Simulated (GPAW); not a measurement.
SnS, treated twice.

The cell holds 4 atoms: 2 Sn and 2 S. Its edges and angles: a = 3.987 Å, b = 4.334 Å, c = 13.900 Å, α = 90.0°, β = 90.0°, γ = 90.0°. It derives from SnS. Vacuum lies along c.

```xyz
4
Lattice="3.9870 0.0000 0.0000 0.0000 4.3340 0.0000 0.0000 0.0000 13.9000" Properties=species:S:1:pos:R:3
Sn    0.9968    1.6478    5.4873
Sn    2.9903    3.8148    8.4127
S     0.9968    2.0773    8.0790
S     2.9903    4.2443    5.8210
```

The first (GPAW, one-shot HSE06 on PBE, PAW, 6×4×1 mesh, static) moved the gap on the mesh from 1.64 eV to 2.31 eV.

Q: What gap does the second give (GPAW, G0W0 on PBE, extrapolated in the cutoff, PAW, 6×4×1 mesh, screening to 60 eV, full frequency, Hilbert transform)?

2.66 eV, that is +0.35 eV from the first. The hybrid holds a fixed share of exchange, while G0W0 computes the screening of this system.

These stock PAW sets were not made for GW.

In the G0W0, extrapolated in the cutoff run levels were corrected at 1 k point alone, so a gap called «on the mesh» is the least over those, and an edge elsewhere would be missed.

Measured cost of this study's runs, whether or not they are used above (GPAW, SnS, 4 atoms, cutoff 450 eV):

| run | level | k-mesh | bands | screening cutoff | frequencies | hardware | wall time |
| --- | --- | --- | --- | --- | --- | --- | --- |
| SCF | PBE | 8×8×1 | – | – | – | 8 MPI ranks of Arm Neoverse V1, shared host | 47 s |
| states at fixed density | PBE | 6×4×1 | 263 | – | – | 8 MPI ranks of Arm Neoverse V1, shared host | 4 min |
| hybrid levels | HSE06 on PBE | 6×4×1 | – | – | – | 8 MPI ranks of Arm Neoverse V1, overloaded host | 11 s |
| G0W0 | PBE | 6×4×1 | – | 60 eV | full frequency | 8 MPI ranks of Arm Neoverse V1, shared host | 9.6 min |

Each time is that of one step. Some steps read the files of earlier runs, which need not all be listed here.

[Paths, hosts, dates, memory and timing lines, banners, echoed tables and standing remarks are left out of the program output.]

[Logs are printed without paths, hosts, clocks, repeated set-up lines and the standing remarks that a program may print on its own settings, such as how far it seeks lower states.]

[Runs of the session that timed out or met a known fault of the program may be left out.]

[Hosts, paths, dates, database ids (printed as entryN), source tags and the programs' standing remarks are cut or masked in the printed files.]
